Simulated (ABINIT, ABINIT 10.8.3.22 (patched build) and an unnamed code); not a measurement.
# Excitons of InP (F-43m): kernels and approximations

Aim: the absorption spectrum of InP (F-43m) with electron-hole interaction, and what each part of the kernel does.

Calculated with ABINIT 10.8.3.22 (patched build) and the unnamed code; PBE and many-body steps on it, plane waves.

Most raw output is cut from this account.

The database entry behind the starting cell differs from later determinations by our own check (0.1 to 0.3 % short, probably kX units), so it need not match the best structure at ambient conditions.

## (1) Starting point

Symmetry: F-43m, No. 216, cubic system. The conventional cell has a = 5.861 Å, b = 5.861 Å, c = 5.861 Å, α = 90.00°, β = 90.00°, γ = 90.00°. Nearest to In lie 4 P at 2.54 Å. Nearest to P lie 4 In at 2.54 Å. Farther neighbours are not listed.

The cell and positions come from the Crystallography Open Database and are kept as given unless a step says otherwise.

## (2) Empty states on the mesh, 4×4×4 mesh, 37 bands

This step: ABINIT 10.8.3.22 (patched build); DFT, PBE, plane waves, norm-conserving pseudopotentials.

The sums over transitions need many empty states on a uniform mesh; this step solves for them.

run.abi

```
acell 3*1.0 Angstrom
rprim 
  -0.000000000000 2.930500000000 2.930500000000
  2.930500000000 -0.000000000000 2.930500000000
  2.930500000000 2.930500000000 -0.000000000000
ntypat 2
znucl 49 15
natom 2
typat 1 2
xred 
  0.000000000000 0.000000000000 0.000000000000
  0.250000000000 0.250000000000 0.250000000000
pp_dirpath "pseudos"
pseudos "In.upf, P.upf"
ecut 31
ngkpt 4 4 4
nshiftk 1
shiftk 0 0 0
kptopt 1
chksymbreak 0
iscf -2
irdden 1
istwfk *1
nband 37
nbdbuf 4
tolwfr 1e-09
nstep 60
prtvol 0
indata_prefix "in"
outdata_prefix "out"
tmpdata_prefix "tmp"
```

Started as:

```bash
$ abinit run.abi > log
```

Numbers from this step:

```yaml
gap: 0.7094 eV
k_of_the_valence_top: 0, 0, 0
k_of_the_conduction_bottom: 0, 0, 0
least_direct_gap: 0.7094 eV
k_points_computed: 8
lowest_point_of_the_top_converged_band_above_the_valence_top: 27.51 eV
```

On this mesh the gap is 0.709 eV.

The density comes from a self-consistent run that is not shown.

## (3) Screening, 4×4×4 mesh, 33 bands, screening to 98 eV

The RPA dielectric matrix is built and inverted for each q.

This step: RPA screening on PBE, plane waves, norm-conserving pseudopotentials.

run.abi, as its differences from that of step 2:

```diff
@@ -20,10 +20,11 @@
 chksymbreak 0
-iscf -2
-irdden 1
 istwfk *1
-nband 37
-nbdbuf 4
-tolwfr 1e-09
-nstep 60
-prtvol 0
+occopt 1
+irdwfk 1
+optdriver 3
+nband 33
+ecuteps 3.6
+inclvkb 2
+awtr 1
+symchi 1
 indata_prefix "in"
```

Started as:

```bash
$ abinit run.abi > log
```

Numbers from this step:

```
ε∞ with local fields, on this mesh, along the program's q direction : 42.90
the same without local fields                                       : 45.50
plasma frequency                                                    : 22.21 eV
plane waves in the screening matrix                                 : 113
```

Local fields lower ε∞ by 6 %. On a Γ-centred mesh this coarse the value itself is usually too large, while a short band sum pulls it down.

## (4) Self-energy, 4×4×4 mesh, 33 bands, screening to 98 eV

The self-energy is evaluated for the states that the input lists, and the levels follow from it, in one-shot runs by the linearised quasiparticle equation.

This step: G0W0 on PBE, plane waves, norm-conserving pseudopotentials.

run.abi, as its differences from that of step 3:

```diff
@@ -23,8 +23,15 @@
 irdwfk 1
-optdriver 3
+optdriver 4
 nband 33
+gwcalctyp 0
+ecutsigx 31
+symsigma 1
+nkptgw 1
+kptgw 
+  0.0000000000 0.0000000000 0.0000000000
+bdgw 
+  7 13
 ecuteps 3.6
-inclvkb 2
-awtr 1
-symchi 1
+irdscr 1
+ppmodel 1
 indata_prefix "in"
```

Started as:

```bash
$ abinit run.abi > log
```

This step gave:

```yaml
g0w0_gap_on_the_points_computed: 1.033 eV
starting_gap_on_the_mesh: 0.7094 eV
k_of_the_valence_top: 0, 0, 0
k_of_the_conduction_bottom: 0, 0, 0
least_direct_g0w0_gap_on_the_computed_points: 1.033 eV
```

The gap on the mesh goes from 0.71 eV to 1.03 eV, a correction of +0.32 eV.

The gap opens by 0.324 eV; the next steps shift the empty bands rigidly by 0.324 eV.

## (5) Excitons

Light makes an electron and a hole together. The Bethe-Salpeter equation adds their screened attraction and their exchange, in a window of bands around the gap.

This step: Bethe-Salpeter equation on PBE with a scissors shift, plane waves, norm-conserving pseudopotentials.

run.abi, as its differences from that of step 4:

```diff
@@ -23,15 +23,17 @@
 irdwfk 1
-optdriver 4
-nband 33
-gwcalctyp 0
-ecutsigx 31
-symsigma 1
-nkptgw 1
-kptgw 
-  0.0000000000 0.0000000000 0.0000000000
-bdgw 
-  7 13
+optdriver 99
+bs_calctype 1
+mbpt_sciss 0.324 eV
+bs_loband 7
+nband 13
+bs_exchange_term 1
+bs_coulomb_term 11
+bs_coupling 0
+bs_algorithm 1
+bs_freq_mesh 0 7 0.05 eV
+zcut 0.15 eV
 ecuteps 3.6
+ecutwfn 15.5
+inclvkb 2
 irdscr 1
-ppmodel 1
 indata_prefix "in"
```

Started as:

```bash
$ abinit run.abi > log
```

This step gave:

```yaml
direct_gap_of_the_transition_levels: 1.033 eV
transitions_in_the_window: 768
first_strong_exciton_over_a_fiftieth_of_the_strongest_listed: 0.9807 eV
lowest_state: 0.9807 eV
binding_of_the_lowest_state_below_the_direct_gap: 0.05226 eV
coulomb_term_of_one_mesh_cell: 0.06454 eV
```

The binding is 0.81 times the screened Coulomb term of one mesh cell (0.06 eV), so it is not shown settled.

The lowest state lies at 0.981 eV, 0.052 eV under the direct gap.

Lines within 3 meV are set at the lowest of them, and the highest group, which the list may cut short, is left out. Exciton lines, with heights relative to the strongest:

```csv
position (eV),lines merged,"oscillator strength, relative"
0.981,3,100
2.539,1,26
2.548,2,46
2.586,1,0.0
2.593,2,0.7
2.615,2,0.3
```

Mean over the three Cartesian directions of q; broadening 0.15 eV; transition window only. Limits: finite bands, cutoff and mesh; exchange with frozen shells missing; no spin-orbit coupling; coarse k mesh; exciton not shown settled in the k mesh. Table of ε₂ by photon energy; read off at these points:

```csv
photon energy (eV),BSE,no electron-hole interaction,"Kohn-Sham, no shift"
0.00,0,0,0
0.20,1.64,1.25,3.83
0.40,4.20,3.10,12.3
0.60,10.2,7.12,45.1
0.70,17.2,11.5,69.2
0.80,32.0,20.3,51.0
1.00,78.3,66.7,14.9
1.05,65.9,69.2,11.6
1.20,25.9,31.6,6.53
1.40,9.84,10.6,4.24
1.60,5.78,5.52,3.88
1.80,4.92,4.11,4.94
2.00,6.04,4.23,8.97
2.20,11.0,6.04,25.3
2.40,32.3,12.7,53.1
2.55,61.9,29.9,30.4
2.60,56.3,40.2,22.5
2.70,36.0,53.9,13.0
2.80,22.3,44.0,8.44
3.00,8.66,14.7,4.93
3.20,4.95,6.62,4.08
3.40,3.93,4.46,4.64
3.60,4.24,4.17,7.46
3.80,6.45,5.35,18.4
4.00,15.4,10.0,37.5
4.20,35.6,26.4,39.2
4.25,36.4,31.3,41.7
4.40,29.2,39.8,29.8
4.60,25.7,42.4,16.7
4.80,11.6,22.8,7.43
5.00,5.82,12.1,5.57
5.20,3.68,6.16,9.25
5.40,4.21,6.11,12.7
5.60,8.85,12.6,6.85
5.80,6.17,9.24,8.53
6.00,5.66,7.49,4.16
6.20,5.35,6.70,2.55
6.40,2.96,3.50,2.10
6.60,1.76,2.19,2.97
6.80,1.89,2.30,2.65
```

## (6) Triplet (no exchange term)

run.abi, as its differences from that of step 5:

```diff
@@ -27,4 +27,4 @@
 bs_loband 7
-nband 13
-bs_exchange_term 1
+nband 11
+bs_exchange_term 0
 bs_coulomb_term 11
@@ -32,3 +32,3 @@
 bs_algorithm 1
-bs_freq_mesh 0 7 0.05 eV
+bs_freq_mesh 0 5 0.05 eV
 zcut 0.15 eV
```

Started as:

```bash
$ abinit run.abi > log
```

The lowest triplet lies at 0.955 eV; without spin-orbit coupling triplets are dark, so no spectrum is read.

## (7) Beyond Tamm-Dancoff

run.abi, as its differences from that of step 6:

```diff
@@ -28,5 +28,5 @@
 nband 11
-bs_exchange_term 0
+bs_exchange_term 1
 bs_coulomb_term 11
-bs_coupling 0
+bs_coupling 1
 bs_algorithm 1
```

Started as:

```bash
$ abinit run.abi > log
```

Numbers from this step:

```yaml
direct_gap_of_the_transition_levels: 1.033 eV
transitions_in_the_window: 384
lowest_state: 0.98 eV
binding_of_the_lowest_state_below_the_direct_gap: 0.05300 eV
coulomb_term_of_one_mesh_cell: 0.06454 eV
```

The binding is 0.82 times the screened Coulomb term of one mesh cell (0.06 eV), so it is not shown settled.

The lowest state lies at 0.980 eV, 0.053 eV under the direct gap.

## (8) RPA with local fields (no direct term)

run.abi, as its differences from that of step 7:

```diff
@@ -27,8 +27,8 @@
 bs_loband 7
-nband 11
+nband 13
 bs_exchange_term 1
-bs_coulomb_term 11
-bs_coupling 1
-bs_algorithm 1
-bs_freq_mesh 0 5 0.05 eV
+bs_coulomb_term 0
+bs_coupling 0
+bs_algorithm 2
+bs_freq_mesh 0 7 0.05 eV
 zcut 0.15 eV
@@ -38,2 +38,4 @@
 irdscr 1
+bs_haydock_niter 300
+bs_haydock_tol -0.02 0
 indata_prefix "in"
```

Started as:

```bash
$ abinit run.abi > log
```

This step gave:

```
direct gap of the transition levels : 1.033 eV
transitions in the window           : 768
```

## (9) Dielectric constant by perturbation theory

This step: unnamed code; DFT, PBE, linear response to an electric field, plane waves, PAW.

ε∞ sets how strongly the crystal screens. Perturbation theory gives it with local fields and without a sum over empty bands.

input.yaml

```yaml
crystal:
  lattice:
    - [0.0, 2.9305, 2.9305]
    - [2.9305, 0.0, 2.9305]
    - [2.9305, 2.9305, 0.0]
  atoms:
    - { symbol: In, position: [0.0, 0.0, 0.0] }
    - { symbol: P, position: [0.25, 0.25, 0.25] }
kpoints:
  mp_grid: { grid: [6, 6, 6] }
hamiltonian:
  xc: pbe
scf:
  occupations: { method: fixed }
dielectric: {}
```

Started as:

```bash
$ dft run input.yaml --threads 1 --pin off --max-ram 1382MiB --backend cpu --events-out ev --progress --plain --runs-dir out
```

The job ended after 23 s (1 thread; peak memory 0.44 GiB).

The field response gives a mean ε∞ of 10.91, which the model screening below takes as its input.

## (10) Model screening

This step: ABINIT 10.8.3.22 (patched build); Bethe-Salpeter equation on PBE with a scissors shift, plane waves, norm-conserving pseudopotentials.

run.abi, as its differences from that of step 8:

```diff
@@ -29,3 +29,3 @@
 bs_exchange_term 1
-bs_coulomb_term 0
+bs_coulomb_term 21
 bs_coupling 0
@@ -37,3 +37,4 @@
 inclvkb 2
-irdscr 1
+mdf_epsinf 10.91
+irdden 1
 bs_haydock_niter 300
```

Started as:

```bash
$ abinit run.abi > log
```

This step gave:

```yaml
direct_gap_of_the_transition_levels: 1.033 eV
transitions_in_the_window: 768
coulomb_term_of_one_mesh_cell: 0.2538 eV
```

## (11) Empty states on the mesh, 4×4×4 mesh, 23 bands

This step: DFT, PBE, plane waves, norm-conserving pseudopotentials.

run.abi

```
acell 3*1.0 Angstrom
rprim 
  -0.000000000000 2.930500000000 2.930500000000
  2.930500000000 -0.000000000000 2.930500000000
  2.930500000000 2.930500000000 -0.000000000000
ntypat 2
znucl 49 15
natom 2
typat 1 2
xred 
  0.000000000000 0.000000000000 0.000000000000
  0.250000000000 0.250000000000 0.250000000000
pp_dirpath "pseudos"
pseudos "In.upf, P.upf"
ecut 31
ngkpt 4 4 4
nshiftk 1
shiftk 0.11 0.21 0.31
kptopt 3
chksymbreak 0
iscf -2
irdden 1
istwfk *1
nband 23
nbdbuf 4
tolwfr 1e-09
nstep 60
prtvol 0
indata_prefix "in"
outdata_prefix "out"
tmpdata_prefix "tmp"
```

Started as:

```bash
$ abinit run.abi > log
```

Numbers from this step:

| Property | Result |
| --- | --- |
| gap | 1.311 eV |
| k of the valence top | 0.0275, 0.0525, 0.0775 |
| k of the conduction bottom | 0.0275, 0.0525, 0.0775 |
| least direct gap | 1.311 eV |
| k points computed | 64 |
| lowest point of the top converged band, above the valence top | 11.79 eV |

On this mesh the gap is 1.311 eV.

## (12) Shifted k mesh (4×4×4)

This step: Bethe-Salpeter equation on PBE with a scissors shift, plane waves, norm-conserving pseudopotentials.

run.abi, as its differences from that of step 11:

```diff
@@ -20,10 +20,23 @@
 chksymbreak 0
-iscf -2
+istwfk *1
+occopt 1
+irdwfk 1
+optdriver 99
+bs_calctype 1
+mbpt_sciss 0.324 eV
+bs_loband 7
+nband 13
+bs_exchange_term 1
+bs_coulomb_term 21
+bs_coupling 0
+bs_algorithm 2
+bs_freq_mesh 0 8 0.05 eV
+zcut 0.15 eV
+ecuteps 3
+ecutwfn 15.5
+inclvkb 2
+mdf_epsinf 10.91
 irdden 1
-istwfk *1
-nband 23
-nbdbuf 4
-tolwfr 1e-09
-nstep 60
-prtvol 0
+bs_haydock_niter 300
+bs_haydock_tol -0.02 0
 indata_prefix "in"
```

Started as:

```bash
$ abinit run.abi > log
```

Numbers from this step:

| Quantity | Value |
| --- | --- |
| direct gap of the transition levels | 1.634 eV |
| transitions in the window | 768 |
| Coulomb term of one mesh cell | 0.2538 eV |

The ε₂ has structure finer than the step of the table below, so its rows give means over 0.25 eV, whole bins alone (the curve runs from 0 to 7.95 eV). Peaks (eV: height): BSE 1.400: 10.9, 2.600: 25.9, 4.300: 26.1; no electron-hole interaction 1.650: 8.92, 2.950: 21.0, 4.650: 32.1; Kohn-Sham, no shift 1.350: 8.91, 2.600: 21.0, 4.300: 32.1.

Mean over the three Cartesian directions of q; broadening 0.15 eV; transition window only. Limits: finite bands, cutoff and mesh; exchange with frozen shells missing; no spin-orbit coupling; coarse k mesh; exciton not shown settled in the k mesh. Table of ε₂ by photon energy; means over each step:

```csv
photon energy (eV),BSE,no electron-hole interaction,"Kohn-Sham, no shift"
0.25,0.166,0.0962,0.158
0.50,0.379,0.210,0.368
0.75,0.745,0.372,0.759
1.00,1.69,0.667,1.96
1.25,5.86,1.46,6.63
1.50,8.77,4.98,5.39
1.75,3.78,6.93,2.62
2.00,3.98,2.91,3.36
2.25,8.92,2.92,8.37
2.50,21.0,6.26,17.6
2.75,22.9,14.9,19.1
3.00,14.2,20.3,11.7
3.25,7.80,13.9,6.18
3.50,5.21,7.56,5.21
3.75,9.69,4.89,10.8
4.00,20.4,8.40,21.5
4.25,25.7,18.3,30.1
4.50,20.2,28.2,23.9
4.75,11.6,27.4,15.2
5.00,6.93,17.3,8.93
5.25,4.85,10.4,7.09
5.50,5.00,7.14,7.50
5.75,5.81,7.36,8.61
6.00,6.70,8.43,7.41
6.25,5.96,7.97,5.68
6.50,4.52,6.12,4.30
6.75,3.48,4.64,3.79
7.00,3.15,3.89,3.41
7.25,3.04,3.48,3.45
7.50,2.99,3.49,3.42
7.75,3.44,3.34,3.24
```

## (13) Empty states on the mesh, 6×6×6 mesh, 23 bands

This step: DFT, PBE, plane waves, norm-conserving pseudopotentials.

run.abi

```
acell 3*1.0 Angstrom
rprim 
  -0.000000000000 2.930500000000 2.930500000000
  2.930500000000 -0.000000000000 2.930500000000
  2.930500000000 2.930500000000 -0.000000000000
ntypat 2
znucl 49 15
natom 2
typat 1 2
xred 
  0.000000000000 0.000000000000 0.000000000000
  0.250000000000 0.250000000000 0.250000000000
pp_dirpath "pseudos"
pseudos "In.upf, P.upf"
ecut 31
ngkpt 6 6 6
nshiftk 1
shiftk 0.11 0.21 0.31
kptopt 3
chksymbreak 0
iscf -2
irdden 1
istwfk *1
nband 23
nbdbuf 4
tolwfr 1e-09
nstep 60
prtvol 0
indata_prefix "in"
outdata_prefix "out"
tmpdata_prefix "tmp"
```

Started as:

```bash
$ abinit run.abi > log
```

Numbers from this step:

```yaml
gap: 1.045 eV
k_of_the_valence_top: 0.0183, 0.035, 0.0517
k_of_the_conduction_bottom: 0.0183, 0.035, 0.0517
least_direct_gap: 1.045 eV
k_points_computed: 216
lowest_point_of_the_top_converged_band_above_the_valence_top: 11.51 eV
```

On this mesh the gap is 1.045 eV.

## (14) Denser, shifted k mesh (6×6×6)

This step: Bethe-Salpeter equation on PBE with a scissors shift, plane waves, norm-conserving pseudopotentials.

run.abi, as its differences from that of step 13:

```diff
@@ -20,10 +20,23 @@
 chksymbreak 0
-iscf -2
+istwfk *1
+occopt 1
+irdwfk 1
+optdriver 99
+bs_calctype 1
+mbpt_sciss 0.324 eV
+bs_loband 7
+nband 13
+bs_exchange_term 1
+bs_coulomb_term 21
+bs_coupling 0
+bs_algorithm 2
+bs_freq_mesh 0 7 0.05 eV
+zcut 0.15 eV
+ecuteps 3
+ecutwfn 15.5
+inclvkb 2
+mdf_epsinf 10.91
 irdden 1
-istwfk *1
-nband 23
-nbdbuf 4
-tolwfr 1e-09
-nstep 60
-prtvol 0
+bs_haydock_niter 300
+bs_haydock_tol -0.02 0
 indata_prefix "in"
```

Started as:

```bash
$ abinit run.abi > log
```

Numbers from this step:

```yaml
direct_gap_of_the_transition_levels: 1.369 eV
transitions_in_the_window: 2592
coulomb_term_of_one_mesh_cell: 0.1692 eV
```

The ε₂ has structure finer than the step of the table below, so its rows give means over 0.25 eV, whole bins alone (the curve runs from 0 to 6.95 eV). Peaks (eV: height): BSE 1.200: 5.97, 2.650: 18.0, 4.150: 22.3; no electron-hole interaction 1.400: 5.06, 2.900: 14.2, 4.400: 23.1; Kohn-Sham, no shift 1.050: 5.02, 2.550: 14.3, 4.100: 23.1.

Mean over the three Cartesian directions of q; broadening 0.15 eV; transition window only. Limits: finite bands, cutoff and mesh; exchange with frozen shells missing; no spin-orbit coupling; exciton not shown settled in the k mesh. ε₂ against photon energy; means over each step:

```csv
photon energy (eV),BSE,no electron-hole interaction,"Kohn-Sham, no shift"
0.25,0.149,0.0936,0.170
0.50,0.355,0.211,0.440
0.75,0.786,0.409,1.23
1.00,2.45,0.923,3.95
1.25,5.09,3.12,2.85
1.50,2.76,3.66,1.77
1.75,2.49,1.91,2.75
2.00,5.41,2.20,5.83
2.25,9.94,4.92,8.86
2.50,14.9,7.85,13.2
2.75,15.8,12.2,10.8
3.00,10.1,12.2,7.20
3.25,7.81,7.99,7.22
3.50,10.5,6.74,10.2
3.75,13.9,9.35,13.9
4.00,18.9,12.4,20.9
4.25,20.3,18.9,22.2
4.50,14.1,22.8,15.3
4.75,8.71,17.8,10.9
5.00,7.14,11.6,9.26
5.25,6.19,9.71,9.08
5.50,6.30,8.98,10.3
5.75,7.62,9.74,11.0
6.00,7.90,11.2,7.94
6.25,5.68,9.02,5.81
6.50,4.64,6.15,5.84
6.75,4.86,5.71,5.61
```

## (15) Screening cutoff above the file's

run.abi, as its differences from that of step 14:

```diff
@@ -15,6 +15,6 @@
 ecut 31
-ngkpt 6 6 6
+ngkpt 4 4 4
 nshiftk 1
-shiftk 0.11 0.21 0.31
-kptopt 3
+shiftk 0 0 0
+kptopt 1
 chksymbreak 0
@@ -27,16 +27,13 @@
 bs_loband 7
-nband 13
+nband 11
 bs_exchange_term 1
-bs_coulomb_term 21
+bs_coulomb_term 11
 bs_coupling 0
-bs_algorithm 2
-bs_freq_mesh 0 7 0.05 eV
+bs_algorithm 1
+bs_freq_mesh 0 4 0.05 eV
 zcut 0.15 eV
-ecuteps 3
+ecuteps 10.8
 ecutwfn 15.5
 inclvkb 2
-mdf_epsinf 10.91
-irdden 1
-bs_haydock_niter 300
-bs_haydock_tol -0.02 0
+irdscr 1
 indata_prefix "in"
```

Started as:

```bash
$ abinit run.abi > log
```

The run ended normally, though the input holds a fault or crude settings.

The fault put into this input: screening cutoff above the file's.

## (16) The runs together

```csv
run,mesh,transitions,broadening (eV),direct gap (eV),lowest state (eV),binding (eV),mesh cell's term (eV),tallest peak (eV),height
excitons,4×4×4,768,0.15,1.033,0.981,0.052,0.065,1.00,78.3
triplet (no exchange term),4×4×4,384,0.15,1.033,0.955,0.078,0.065,-,-
beyond Tamm-Dancoff,4×4×4,384,0.15,1.033,0.980,0.053,0.065,1.00,75.9
RPA with local fields (no direct term),4×4×4,768,0.15,1.033,-,-,-,1.05,69.5
model screening,4×4×4,768,0.15,1.033,-,-,0.254,0.80,76.1
shifted k mesh (4×4×4),4×4×4,768,0.15,1.634,-,-,0.254,4.30,26.1
"denser, shifted k mesh (6×6×6)",6×6×6,2592,0.15,1.369,-,-,0.169,4.15,22.3
```

## (17) Outcome

| Item | Value |
| --- | --- |
| excitons | lowest state 0.981 eV (not settled in the k mesh) |
| triplet (no exchange term) | lowest state 0.955 eV (not settled in the k mesh) |
| beyond Tamm-Dancoff | lowest state 0.980 eV (not settled in the k mesh) |
| RPA with local fields (no direct term) | tallest peak 1.1 eV |
| model screening | tallest peak 0.8 eV |
| shifted k mesh (4×4×4) | tallest peak 4.3 eV |
| denser, shifted k mesh (6×6×6) | tallest peak 4.2 eV |

In words: On the 4×4×4 mesh the lowest exciton lies at 0.981 eV, 0.052 eV below the direct gap; one cell of the mesh carries a screened Coulomb term of 0.06 eV, so this binding is not shown settled. Triplet (no exchange term), against «excitons (4×4×4)»: the lowest state moves by −0.026 eV (keys changed: nband, bs_exchange_term and bs_freq_mesh). Triplets are dark. Beyond Tamm-Dancoff, against «excitons (4×4×4)»: the lowest state stays within 0.01 eV (keys changed: nband, bs_coupling and bs_freq_mesh). RPA with local fields (no direct term), against «excitons (4×4×4)»: the tallest peak goes from 1.00 eV to 1.05 eV (keys changed: bs_coulomb_term, bs_algorithm, bs_haydock_niter and bs_haydock_tol). Model screening, against «excitons (4×4×4)»: the tallest peak goes from 1.00 eV to 0.80 eV (keys changed: bs_coulomb_term, bs_algorithm, irdscr, mdf_epsinf, irdden, bs_haydock_niter and bs_haydock_tol). Shifted k mesh (4×4×4), against «model screening (4×4×4)»: the tallest peak goes from 0.80 eV to 4.30 eV (keys changed: shiftk, kptopt, bs_freq_mesh and ecuteps). Denser, shifted k mesh (6×6×6), against «shifted k mesh (4×4×4)»: the tallest peak goes from 4.30 eV to 4.15 eV (keys changed: ngkpt and bs_freq_mesh). For «beyond Tamm-Dancoff» the program prints the energy to 0.01 eV alone, so further digits and smaller shifts mean nothing. A rigid shift treats all transitions alike. In the G0W0 table the openings from the upper filled bands to the empty bands at the same k run from +0.19 to +0.32 eV (median +0.19), where the shift is +0.32 eV, so peaks stand off by such differences. Lines within a few meV of each other can be one level split by numerical noise, or distinct levels. Screening is static and electronic alone, and only transitions inside the band window count. The 4×4×4 mesh is coarse for this cell, which bears on the long-range parts of exchange and screening. The norm-conserving file of at least one element keeps a d shell over frozen s and p shells of the same row. Exchange with those shells is missing from the self-energy, an error of 0.3 to 0.9 eV in cases checked, whose sign depends on which edge lies on those atoms. The many-body steps are scalar-relativistic: spin-orbit coupling is not in them.

[Paths, hosts, dates, memory and timing lines, banners, echoed tables and standing remarks are left out of the program output.]

[Logs are printed without paths, hosts, clocks, repeated set-up lines and the standing remarks that a program may print on its own settings, such as how far it seeks lower states.]

[Runs of the session that timed out or met a known fault of the program may be left out.]

[Hosts, paths, dates, database ids (printed as entryN), source tags and the programs' standing remarks are cut or masked in the printed files.]

[G0W0 gaps are taken among the corrected bands and points alone; a level outside them can change the order at an edge.]

[Where the unnamed code stands beside ABINIT at settings called matched, ABINIT's density can come from a denser mesh and the files from another edition; pairs whose starting gaps differed by over 0.03 eV were left out, so agreement reads better than it is.]
